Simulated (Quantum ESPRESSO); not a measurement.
# ZnS: band edges, effective masses and transport

How do electrons and holes move in ZnS? Find the band edges, their curvature and the transport coefficients against doping.

Method: DFT PBEsol, scalar-relativistic, plane waves, GBRV ultrasoft pseudopotentials, in Quantum ESPRESSO 7.5.

The experiments to compare with:

“Electronic, vibrational, and thermodynamic properties of ZnS (zincblende and rocksalt structure)” (2009, arxiv:0911.5022) quotes from earlier work for ZnS, zincblende (literature value, sample not described, 19 K): band gap (direct gap E0 at Gamma) 3.85 eV [literature value at 19 K; includes electron-phonon renormalization, which the paper puts …].

## (1) The starting structure

The structure is cubic, space group F-43m (No. 216). Conventional cell: a = 5.410 Å, b = 5.410 Å, c = 5.410 Å, α = 90.00°, β = 90.00°, γ = 90.00°. Nearest to S lie 4 Zn at 2.34 Å. Nearest to Zn lie 4 S at 2.34 Å. Farther neighbours and most contacts between anions are not listed.

Coordinates:

```cif
data_structure
_symmetry_space_group_name_H-M 'F-43m'
_symmetry_Int_Tables_number 216
_cell_length_a 5.4100
_cell_length_b 5.4100
_cell_length_c 5.4100
_cell_angle_alpha 90.000
_cell_angle_beta 90.000
_cell_angle_gamma 90.000
_cell_volume 158.34
loop_
_atom_site_label
_atom_site_type_symbol
_atom_site_symmetry_multiplicity
_atom_site_Wyckoff_symbol
_atom_site_fract_x
_atom_site_fract_y
_atom_site_fract_z
_atom_site_occupancy
S1 S 4 a 0.00000 0.00000 0.00000 1
Zn1 Zn 4 d 0.25000 0.25000 0.75000 1
```

## (2) A first look on a coarse mesh

A coarse mesh with broad smearing shows cheaply whether there is a gap and how far the cell is from rest. The later settings follow from it.

File probe.in:

```
 &control
    calculation='scf',
    prefix='x',
    outdir='./tmp',
    pseudo_dir='./pseudo',
    tprnfor=.true.,
    tstress=.true.,
    verbosity='high',
 /
 &system
    ibrav=0,
    nat=2,
    ntyp=2,
    ecutwfc=45.0,
    ecutrho=270.0,
    occupations='smearing',
    smearing='gaussian',
    degauss=0.01,
 /
 &electrons
    conv_thr=1.0d-07,
    mixing_beta=0.7,
    electron_maxstep=100,
 /
ATOMIC_SPECIES
 S      32.0600  S.upf
 Zn     65.3800  Zn.upf
CELL_PARAMETERS angstrom
     0.000000000    2.705000000    2.705000000
     2.705000000    0.000000000    2.705000000
     2.705000000    2.705000000    0.000000000
ATOMIC_POSITIONS crystal
 S      0.000000000   0.000000000   0.000000000
 Zn     0.250000000   0.250000000   0.250000000
K_POINTS automatic
 6 6 6 0 0 0
```

Command:

```
OMP_NUM_THREADS=1 mpirun -n 4 pw.x -nk 4 -in probe.in > probe.out
```

The program printed:

```text
Program PWSCF v.7.5

     This program is part of the open-source Quantum ESPRESSO suite
     for quantum simulation of materials; please cite
         "P. Giannozzi et al., J. Phys.:Condens. Matter 21 395502 (2009);
         "P. Giannozzi et al., J. Phys.:Condens. Matter 29 465901 (2017);
         "P. Giannozzi et al., J. Chem. Phys. 152 154105 (2020);
     in publications or presentations arising from this work. More details at

     Message from routine setup:
     using ibrav=0 with symmetry is DISCOURAGED, use correct ibrav instead

     G-vector sticks info
     --------------------
     sticks:   dense  smooth     PW     G-vecs:    dense   smooth      PW
     Sum         955     649    199                19891    10969    1893

     Using Slab Decomposition

     bravais-lattice index     =            0
     lattice parameter (alat)  =       7.2290  a.u.
     unit-cell volume          =     267.1335 (a.u.)^3
     number of atoms/cell      =            2
     number of atomic types    =            2
     number of electrons       =        26.00
     number of Kohn-Sham states=           17
     kinetic-energy cutoff     =      45.0000  Ry
     charge density cutoff     =     270.0000  Ry
     scf convergence threshold =      1.0E-07
     mixing beta               =       0.7000
     number of iterations used =            8  plain     mixing
     Exchange-correlation= SLA  PW   PSX  PSC
                           (   1   4  10   8   0   0   0)

     celldm(1)=   7.229048  celldm(2)=   0.000000  celldm(3)=   0.000000
     celldm(4)=   0.000000  celldm(5)=   0.000000  celldm(6)=   0.000000

     crystal axes: (cart. coord. in units of alat)
               a(1) = (   0.000000   0.707107   0.707107 )
               a(2) = (   0.707107   0.000000   0.707107 )
               a(3) = (   0.707107   0.707107   0.000000 )

     reciprocal axes: (cart. coord. in units 2 pi/alat)
               b(1) = ( -0.707107  0.707107  0.707107 )
               b(2) = (  0.707107 -0.707107  0.707107 )
               b(3) = (  0.707107  0.707107 -0.707107 )

     PseudoPot. # 1 for S  read from file:
     ./pseudo/S.upf
     Pseudo is Ultrasoft + core correction, Zval =  6.0
     Using radial grid of  907 points,  6 beta functions with:
                l(1) =   0
                l(2) =   0
                l(3) =   1
                l(4) =   1
                l(5) =   2
                l(6) =   2
     Q(r) pseudized with  8 coefficients,  rinner =    1.300   1.300   1.300
                                                       1.300   1.300

     PseudoPot. # 2 for Zn read from file:
     ./pseudo/Zn.upf
     Pseudo is Ultrasoft, Zval = 20.0
     Using radial grid of  943 points,  6 beta functions with:
                l(1) =   0
                l(2) =   0
                l(3) =   1
                l(4) =   1
                l(5) =   2
                l(6) =   2
     Q(r) pseudized with  8 coefficients,  rinner =    1.100   1.100   1.100
                                                       1.100   1.100

     atomic species   valence    mass     pseudopotential
     S                 6.00    32.06000     S ( 1.00)
     Zn               20.00    65.38000     Zn( 1.00)

     24 Sym. Ops. (no inversion) found

                                    s                        frac. trans.

      isym =  1     identity

 cryst.   s( 1) = (     1          0          0      )
                  (     0          1          0      )
                  (     0          0          1      )

 cart.    s( 1) = (  1.0000000 -0.0000000  0.0000000 )
                  ( -0.0000000  1.0000000  0.0000000 )
                  ( -0.0000000  0.0000000  1.0000000 )

      isym =  2     180 deg rotation - cart. axis [0,0,1]

 cryst.   s( 2) = (     0          1         -1      )
                  (     1          0         -1      )
                  (     0          0         -1      )

 cart.    s( 2) = ( -1.0000000  0.0000000  0.0000000 )
                  (  0.0000000 -1.0000000  0.0000000 )
                  (  0.0000000 -0.0000000  1.0000000 )

      isym =  3     180 deg rotation - cart. axis [0,1,0]

 cryst.   s( 3) = (     0         -1          1      )
                  (     0         -1          0      )
                  (     1         -1          0      )

 cart.    s( 3) = ( -1.0000000 -0.0000000 -0.0000000 )
                  (  0.0000000  1.0000000 -0.0000000 )
                  (  0.0000000  0.0000000 -1.0000000 )

      isym =  4     180 deg rotation - cart. axis [1,0,0]

 cryst.   s( 4) = (    -1          0          0      )
                  (    -1          0          1      )
                  (    -1          1          0      )

 cart.    s( 4) = (  1.0000000  0.0000000 -0.0000000 )
                  ( -0.0000000 -1.0000000 -0.0000000 )
                  ( -0.0000000 -0.0000000 -1.0000000 )

      isym =  5     120 deg rotation - cart. axis [-1,-1,-1]

 cryst.   s( 5) = (     0          0          1      )
[...]
cart.    s( 5) = (  0.0000000  1.0000000 -0.0000000 )
[...]
isym =  6     120 deg rotation - cart. axis [-1,1,1]

 cryst.   s( 6) = (     1         -1          0      )
[...]
cart.    s( 6) = ( -0.0000000 -1.0000000 -0.0000000 )
[...]
isym =  7     120 deg rotation - cart. axis [1,1,-1]

 cryst.   s( 7) = (    -1          1          0      )
[...]
cart.    s( 7) = ( -0.0000000  1.0000000  0.0000000 )
[...]
isym =  8     120 deg rotation - cart. axis [1,-1,1]

 cryst.   s( 8) = (     0          0         -1      )
[...]
cart.    s( 8) = (  0.0000000 -1.0000000  0.0000000 )
[...]
isym =  9     120 deg rotation - cart. axis [1,1,1]

 cryst.   s( 9) = (     0          1          0      )
[...]
cart.    s( 9) = ( -0.0000000  0.0000000  1.0000000 )
[...]
isym = 10     120 deg rotation - cart. axis [-1,1,-1]

 cryst.   s(10) = (    -1          0          1      )
[...]
cart.    s(10) = (  0.0000000 -0.0000000  1.0000000 )
[...]
isym = 11     120 deg rotation - cart. axis [1,-1,-1]

 cryst.   s(11) = (     1          0         -1      )
[...]
cart.    s(11) = (  0.0000000  0.0000000 -1.0000000 )
[...]
isym = 12     120 deg rotation - cart. axis [-1,-1,1]

 cryst.   s(12) = (     0         -1          0      )
[...]
cart.    s(12) = ( -0.0000000 -0.0000000 -1.0000000 )
[...]
1.0000   1.0000   1.0000   1.0000   1.0000   0.0000   0.0000   0.0000
     0.0000

          k = 0.2357 0.2357-0.2357 (  1362 PWs)   bands (ev):

  -117.9651 -72.2947 -72.2946 -72.2946  -5.8543   0.3409   0.3409   0.4035
     0.7550   0.7550   2.6783   5.9289   5.9289   9.9125  13.5276  13.5276
    14.2730

     occupation numbers
     1.0000   1.0000   1.0000   1.0000   1.0000   1.0000   1.0000   1.0000
     1.0000   1.0000   1.0000   1.0000   1.0000   0.0000   0.0000   0.0000
     0.0000

          k =-0.3536-0.3536 0.3536 (  1380 PWs)   bands (ev):

  -117.9651 -72.2948 -72.2947 -72.2947  -5.5836   0.3616   0.3616   0.7734
     0.7734   0.9424   1.2676   5.7355   5.7355   9.7854  13.4079  13.4079
    15.2827

     occupation numbers
     1.0000   1.0000   1.0000   1.0000   1.0000   1.0000   1.0000   1.0000
     1.0000   1.0000   1.0000   1.0000   1.0000   0.0000   0.0000   0.0000
     0.0000

          k = 0.2357 0.0000-0.0000 (  1371 PWs)   bands (ev):

[...]
13.9439

     occupation numbers
[...]
0.0000

          k = 0.3536 0.1179-0.1179 (  1360 PWs)   bands (ev):

[...]
14.5768

     occupation numbers
[...]
0.0000

          k =-0.2357-0.4714 0.4714 (  1356 PWs)   bands (ev):

[...]
14.8564

     occupation numbers
[...]
0.0000

          k =-0.1179-0.3536 0.3536 (  1355 PWs)   bands (ev):

[...]
14.4748

     occupation numbers
[...]
0.0000

          k = 0.0000-0.2357 0.2357 (  1366 PWs)   bands (ev):

[...]
occupation numbers
[...]
k = 0.4714 0.0000-0.0000 (  1351 PWs)   bands (ev):

[...]
occupation numbers
[...]
k =-0.1179-0.5893 0.5893 (  1358 PWs)   bands (ev):

[...]
occupation numbers
[...]
k =-0.0000-0.4714 0.4714 (  1360 PWs)   bands (ev):

[...]
occupation numbers
[...]
k =-0.7071 0.0000 0.0000 (  1362 PWs)   bands (ev):

[...]
18.4286

     occupation numbers
[...]
0.0000

          k =-0.2357-0.4714 0.7071 (  1360 PWs)   bands (ev):

[...]
16.0973

     occupation numbers
[...]
0.0000

          k =-0.1179-0.3536 0.5893 (  1372 PWs)   bands (ev):

  -117.9651 -72.2948 -72.2947 -72.2947  -5.3465   0.3779   0.4660   0.6890
     0.7329   1.0550   1.8844   3.7657   4.7083  11.8453  12.3939  14.0918
    15.9062

     occupation numbers
     1.0000   1.0000   1.0000   1.0000   1.0000   1.0000   1.0000   1.0000
     1.0000   1.0000   1.0000   1.0000   1.0000   0.0000   0.0000   0.0000
     0.0000

          k =-0.7071 0.2357 0.0000 (  1368 PWs)   bands (ev):

  -117.9651 -72.2948 -72.2947 -72.2947  -5.2623   0.3343   0.5389   0.6263
     0.7660   1.0963   1.9925   3.9510   3.9817  11.3035  11.8574  15.4633
    15.4731

     occupation numbers
     1.0000   1.0000   1.0000   1.0000   1.0000   1.0000   1.0000   1.0000
     1.0000   1.0000   1.0000   1.0000   1.0000   0.0000   0.0000   0.0000
     0.0000

     the Fermi energy is     7.8340 ev

!    total energy              =    -485.37088364 Ry
     estimated scf accuracy    <       0.00000006 Ry
     smearing contrib. (-TS)   =      -0.00000000 Ry
     internal energy E=F+TS    =    -485.37088364 Ry

     The total energy is F=E-TS. E is the sum of the following terms:
     one-electron contribution =    -454.99837902 Ry
     hartree contribution      =     234.10896507 Ry
     xc contribution           =     -50.12415538 Ry
     ewald contribution        =    -214.35731431 Ry

     convergence has been achieved in   6 iterations

     Forces acting on atoms (cartesian axes, Ry/au):

     atom    1 type  1   force =    -0.00000000   -0.00000000    0.00000000
     atom    2 type  2   force =     0.00000000    0.00000000    0.00000000
     The non-local contrib.  to forces
     atom    1 type  1   force =     0.00000000    0.00000000   -0.00000000
     atom    2 type  2   force =    -0.00000000   -0.00000000    0.00000000
     The ionic contribution  to forces
     atom    1 type  1   force =     0.00000000    0.00000000    0.00000000
     atom    2 type  2   force =     0.00000000   -0.00000000    0.00000000
     The local contribution  to forces
     atom    1 type  1   force =     0.00000000   -0.00000000    0.00000000
     atom    2 type  2   force =    -0.00000000   -0.00000000   -0.00000000
     The core correction contribution to forces
     atom    1 type  1   force =    -0.00000000   -0.00000000    0.00000000
     atom    2 type  2   force =     0.00000000    0.00000000    0.00000000
     The Hubbard contrib.    to forces
     atom    1 type  1   force =     0.00000000    0.00000000    0.00000000
     atom    2 type  2   force =     0.00000000    0.00000000    0.00000000
     The SCF correction term to forces
     atom    1 type  1   force =     0.00000000    0.00000000    0.00000000
     atom    2 type  2   force =     0.00000000   -0.00000000    0.00000000

     Total force =     0.000000     Total SCF correction =     0.000000

     Computing stress (Cartesian axis) and pressure

          total   stress  (Ry/bohr**3)                   (kbar)     P=      -27.09
  -0.00018418   0.00000000  -0.00000000          -27.09        0.00       -0.00
   0.00000000  -0.00018418  -0.00000000            0.00      -27.09       -0.00
   0.00000000   0.00000000  -0.00018418            0.00        0.00      -27.09

     kinetic stress (kbar)  17618.83     -0.00     -0.00
                               -0.00  17618.83      0.00
                               -0.00      0.00  17618.83

     local   stress (kbar) -13707.84     -0.00      0.00
                               -0.00 -13707.84      0.00
                                0.00      0.00 -13707.84

     nonloc. stress (kbar)    744.08     -0.00     -0.00
                               -0.00    744.08     -0.00
                               -0.00     -0.00    744.08

     hartree stress (kbar)  42973.04      0.00      0.00
                                0.00  42973.04      0.00
                                0.00      0.00  42973.04

     exc-cor stress (kbar)  -6156.34     -0.00      0.00
                               -0.00  -6156.34      0.00
                                0.00      0.00  -6156.34

     corecor stress (kbar)  -2151.44      0.00     -0.00
                                0.00  -2151.44     -0.00
                               -0.00     -0.00  -2151.44

     ewald   stress (kbar) -39347.42      0.00     -0.00
                                0.00 -39347.42      0.00
                               -0.00      0.00 -39347.42

     hubbard stress (kbar)      0.00      0.00      0.00
                                0.00      0.00      0.00
                                0.00      0.00      0.00

     DFT-D   stress (kbar)      0.00      0.00      0.00
[...]
XDM     stress (kbar)      0.00      0.00      0.00
[...]
dft-nl  stress (kbar)      0.00      0.00      0.00
                                0.00      0.00      0.00
                                0.00      0.00      0.00

     TS-vdW  stress (kbar)      0.00      0.00      0.00
                                0.00      0.00      0.00
                                0.00      0.00      0.00

     MDB     stress (kbar)      0.00      0.00      0.00
                                0.00      0.00      0.00
                                0.00      0.00      0.00

     3D-RISM stress (kbar)      0.00      0.00      0.00
                                0.00      0.00      0.00
                                0.00      0.00      0.00

     Writing all to output data dir ./tmp/x.save/ :
     XML data file, charge density, pseudopotentials, collected wavefunctions

   JOB DONE.
```

Run time: 2.7 s. Hardware: 4 MPI ranks of Arm Neoverse V1, shared host; peak memory 0.08 GiB; 10 s of CPU time.

This step gave:

* free energy: -6603.8073 eV
* energy per atom: -3301.9036 eV
* volume per atom: 19.79 Å³
* pressure: -2.709 GPa
* gap on the ground-state mesh: 1.952 eV

The cell starts stretched (-2.7 GPa), and the mesh shows a gap of 1.95 eV.

(Part 1 of 5 ends here.)

[Launcher and loader lines and one remark on files are left out of these logs.]

[Logs are printed without paths, hosts, clocks, repeated set-up lines and the standing remarks that a program may print on its own settings, such as how far it seeks lower states.]

[Hosts, paths, dates, database ids (printed as entryN), source tags and the programs' standing remarks are cut or masked in the printed files.]
